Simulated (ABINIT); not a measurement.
# Quasiparticle gap of Rb2NaYF6 (Fm-3m) in ABINIT, part 3 of 3

Aim: the G0W0 gap of Rb2NaYF6 (Fm-3m) on PBEsol, step by step.

ABINIT 10.8.3; PBEsol and many-body steps on it, plane waves. Known limits of the many-body steps: not at the basis limit; no spin-orbit coupling; coarse k mesh.

So far. Step 4 (Empty states on the mesh, 2×2×2 mesh, 278 bands): On this mesh the gap is 6.522 eV. Step 5 (Screening, 2×2×2 mesh, 254 bands, screening to 130.6 eV): Local fields lower ε∞ by 10 %. On a Γ-centred mesh this coarse the value itself is usually too large, while a short band sum pulls it down.

### 6. Self-energy, 2×2×2 mesh, 254 bands, screening to 130.6 eV

The self-energy is evaluated for the states that the input lists, and the levels follow from it, in one-shot runs by the linearised quasiparticle equation.

This step: G0W0 on PBEsol, plane waves, norm-conserving pseudopotentials.

Input file run.abi:

```
acell 3*1.0 Angstrom
rprim 
  -0.000000000000 4.447500000000 4.447500000000
  4.447500000000 -0.000000000000 4.447500000000
  4.447500000000 4.447500000000 -0.000000000000
ntypat 4
znucl 37 11 39 9
natom 10
typat 1 1 2 3 4 4 4 4 4 4
xred 
  0.250000000000 0.250000000000 0.250000000000
  0.750000000000 0.750000000000 0.750000000000
  0.500000000000 0.500000000000 0.500000000000
  0.000000000000 0.000000000000 0.000000000000
  0.756000000000 0.244000000000 0.244000000000
  0.244000000000 0.756000000000 0.244000000000
  0.244000000000 0.756000000000 0.756000000000
  0.756000000000 0.244000000000 0.756000000000
  0.244000000000 0.244000000000 0.756000000000
  0.756000000000 0.756000000000 0.244000000000
pp_dirpath "pseudos"
pseudos "Rb.upf, Na.upf, Y.upf, F.upf"
ecut 38
ngkpt 2 2 2
nshiftk 1
shiftk 0 0 0
kptopt 1
chksymbreak 0
istwfk *1
occopt 1
irdwfk 1
optdriver 4
nband 254
gwcalctyp 0
ecutsigx 38
symsigma 1
nkptgw 1
kptgw 
  0.0000000000 0.0000000000 0.0000000000
bdgw 
  38 44
ecuteps 4.8
irdscr 1
ppmodel 1
indata_prefix "in"
outdata_prefix "out"
tmpdata_prefix "tmp"
```

Started as:

```bash
OMP_NUM_THREADS=1 mpirun -n 4 abinit run.abi > log
```

Numbers of over 12 decimals in the logs are rounded to 6 here.

What it wrote:

```text
.Version 10.8.3 of ABINIT. v10.8.2 released Aug 2026.

 Symmetries : space group Fm -3 m (#225); Bravais cF (face-center cubic)
[... echo of the input left out ...]
== DATASET  1 ==================================================================
-   mpi_nproc: 4, omp_nthreads: 1 (-1 if OMP is not activated)

--- !DatasetInfo
iteration_state: {dtset: 1, }
dimensions: {natom: 10, nkpt: 3, mband: 254, nsppol: 1, nspinor: 1, nspden: 1, mpw: 13323, }
cutoff_energies: {ecut:  38.0, pawecutdg:  -1.0, }
electrons: {nelect:   8.00000000E+01, charge:   0.00000000E+00, occopt:   1.00000000E+00, tsmear:   1.00000000E-02, }

 SIGMA: Calculation of the GW corrections

 Based on a program developped by R.W. Godby, V. Olevano, G. Onida, and L. Reining.
 Incorporated in ABINIT by V. Olevano, G.-M. Rignanese, and M. Torrent.
.Using double precision arithmetic ; gwpc =  8

[... cell and pseudopotentials left out ...]
--------------------------------------------------------------------------------

 ==== K-mesh for the wavefunctions ====
 Number of points in the irreducible wedge :     3
[... list of points left out ...]
 Together with 48 symmetry operations and time-reversal symmetry
 yields     8 points in the full Brillouin Zone.

 ==== Q-mesh for screening function ====
 Number of points in the irreducible wedge :     3
[... list of points left out ...]
 Together with 48 symmetry operations and time-reversal symmetry
 yields     8 points in the full Brillouin Zone.

 vcoul_init : cutoff-mode = AUXILIARY_FUNCTION
 q-points for optical limit:   1
     1)      0.000010    0.000020    0.000030
 setmesh: FFT mesh size selected  =    72x   72x   72
          total number of points  =       373248

 Number of electrons calculated from density =   80.0000; Expected =   80.0000
 average of density, n =  0.067378
 r_s =    1.5245
 omega_plasma =   25.0388 [eV]

 === KS Band Gaps ===
  >>>> For spin  1
   Minimum direct gap =   6.5218 [eV], located at k-point      :   0.0000  0.0000  0.0000
   Fundamental gap    =   6.5218 [eV], Top of valence bands at :   0.0000  0.0000  0.0000
                                       Bottom of conduction at :   0.0000  0.0000  0.0000
 SIGMA fundamental parameters:
 PLASMON POLE MODEL  1
 number of plane-waves for SigmaX                13323
 number of plane-waves for SigmaC and W            609
 number of plane-waves for wavefunctions         13323
 number of bands                                   254
 number of independent spin polarizations            1
 number of spinorial components                      1
 number of k-points in IBZ                           3
 number of q-points in IBZ                           3
 number of symmetry operations                      48
 number of k-points in BZ                            8
 number of q-points in BZ                            8
 number of frequencies for dSigma/dE                 9
 frequency step for dSigma/dE [eV]                0.25
 number of omega for Sigma on real axis              0
 max omega for Sigma on real axis  [eV]           0.00
 zcut for avoiding poles [eV]                     0.10

 EPSILON^-1 parameters (SCR file):
 dimension of the eps^-1 matrix on file            609
 dimension of the eps^-1 matrix used               609
 number of plane-waves for wavefunctions         13323
 number of bands                                   254
 number of q-points in IBZ                           3
 number of frequencies                               2
 number of real frequencies                          1
 number of imag frequencies                          1

 matrix elements of self-energy operator (all in [eV])

 Perturbative Calculation

--- !SelfEnergy_ee
iteration_state: {dtset: 1, }
kpoint     : [   0.000,    0.000,    0.000, ]
spin       : 1
KS_gap     :    6.522
QP_gap     :    9.824
Delta_QP_KS:    3.303
data: !SigmaeeData |
     Band     E0 <VxcDFT>   SigX SigC(E0)      Z dSigC/dE  Sig(E)    E-E0       E
       38  -1.244 -22.129 -29.447   5.035   0.806  -0.240 -23.970  -1.841  -3.085
       39  -1.244 -22.129 -29.447   5.035   0.806  -0.240 -23.970  -1.841  -3.085
       40  -1.244 -22.129 -29.447   5.035   0.806  -0.240 -23.970  -1.841  -3.085
       41   5.278  -8.623  -4.270  -2.725   0.897  -0.114  -7.161   1.461   6.739
       42   7.080 -13.543  -7.561  -2.969   0.875  -0.143 -10.907   2.635   9.716
       43   7.080 -13.543  -7.561  -2.969   0.875  -0.143 -10.907   2.635   9.716
       44   7.080 -13.543  -7.561  -2.969   0.875  -0.143 -10.907   2.635   9.716

== END DATASET(S) ==============================================================
================================================================================

 -outvars: echo values of variables after computation  --------
           etotal      0.0000000000E+00
            nband         254
             nkpt           3
          spgroup         225
 [... the other variables as echoed above ...]

 Calculation completed.
```

The job ended after 31 s (4 MPI ranks of Arm Neoverse V1, shared host; peak memory 2.4 GiB; 2.1 min of CPU time).

This step gave:

| Item | Value |
| --- | --- |
| G0W0 gap on the points computed | 9.824 eV |
| starting gap on the mesh | 6.522 eV |
| k of the valence top | 0, 0, 0 |
| k of the conduction bottom | 0, 0, 0 |
| Z at the valence top | 0.806 |
| Z at the conduction bottom | 0.897 |
| least direct G0W0 gap on the computed points | 9.824 eV |

The gap on the mesh goes from 6.52 eV to 9.82 eV, a correction of +3.30 eV.

Limits: finite bands, cutoff and mesh; no spin-orbit coupling; coarse k mesh. v1 is the top filled band, c1 the lowest empty one. Levels before and after the correction, in eV, zero at the valence-band top of each column:

|  | conduction bottom | valence top |
| --- | --- | --- |
| Kohn-Sham | 6.52 | 0.00 |
| G0W0 | 9.82 | 0.00 |

|  | level | energy (eV) |
| --- | --- | --- |
| Kohn-Sham | Γ v3-v1 | 0.000 |
| Kohn-Sham | Γ c1 | 6.522 |
| Kohn-Sham | Γ c2-c4 | 8.324 |
| G0W0 | Γ v3-v1 | 0.000 |
| G0W0 | Γ c1 | 9.824 |
| G0W0 | Γ c2-c4 | 12.801 |

### 7. Where the time went

Times are wall times on the hardware named with each run, good to a factor of about two.

| step | time | share | memory (GiB) |
| --- | --- | --- | --- |
| ground state | 98 s | 13 % | 0.79 |
| bands along the symmetry lines | 3.1 min | 25 % | 0.66 |
| empty states on the mesh | 4.5 min | 37 % | 0.53 |
| screening | 2.5 min | 21 % | 2.9 |
| self-energy | 31 s | 4 % | 2.4 |

### 8. Results

```json
{"PBEsol gap": "6.52 eV, direct", "G0W0 gap on the mesh": "9.82 eV", "GW settings": "2×2×2 mesh, 254 bands, screening to 130.6 eV, Godby-Needs plasmon pole", "known limits": "not at the basis limit; no spin-orbit coupling; coarse k mesh"}
```

What this shows: G0W0 moves the gap on the mesh from 6.52 eV to 9.82 eV (+3.30 eV), with Z of 0.81 and 0.90 at the edges. Local fields lower the RPA ε∞ on this mesh from 2.27 to 2.05; a Γ-centred mesh this coarse tends to raise both, most where the direct gap is narrow, while a short band sum lowers them. Only 1 of the mesh's irreducible points was corrected, so a valley elsewhere could overtake. Bands and cutoff are finite, so the gap is not at the basis limit. The miss can reach some tenths of an eV and take either sign; the mesh is an error of its own. In the G0W0 run levels were corrected at 1 k point alone, so a gap called «on the mesh» is the least over those, and an edge elsewhere would be missed. The 2×2×2 mesh is coarse for this cell, which bears on the long-range parts of exchange and screening. The many-body steps are scalar-relativistic: spin-orbit coupling is not in them.

[Paths, hosts, dates, memory and timing lines, banners, echoed tables and standing remarks are left out of the program output.]

[Logs are printed without paths, hosts, clocks, repeated set-up lines and the standing remarks that a program may print on its own settings, such as how far it seeks lower states.]

[Runs of the session that timed out or met a known fault of the program may be left out.]

[Hosts, paths, dates, database ids (printed as entryN), source tags and the programs' standing remarks are cut or masked in the printed files.]

[G0W0 gaps are taken among the corrected bands and points alone; a level outside them can change the order at an edge.]

[Where the unnamed code stands beside ABINIT at settings called matched, ABINIT's density can come from a denser mesh and the files from another edition; pairs whose starting gaps differed by over 0.03 eV were left out, so agreement reads better than it is.]
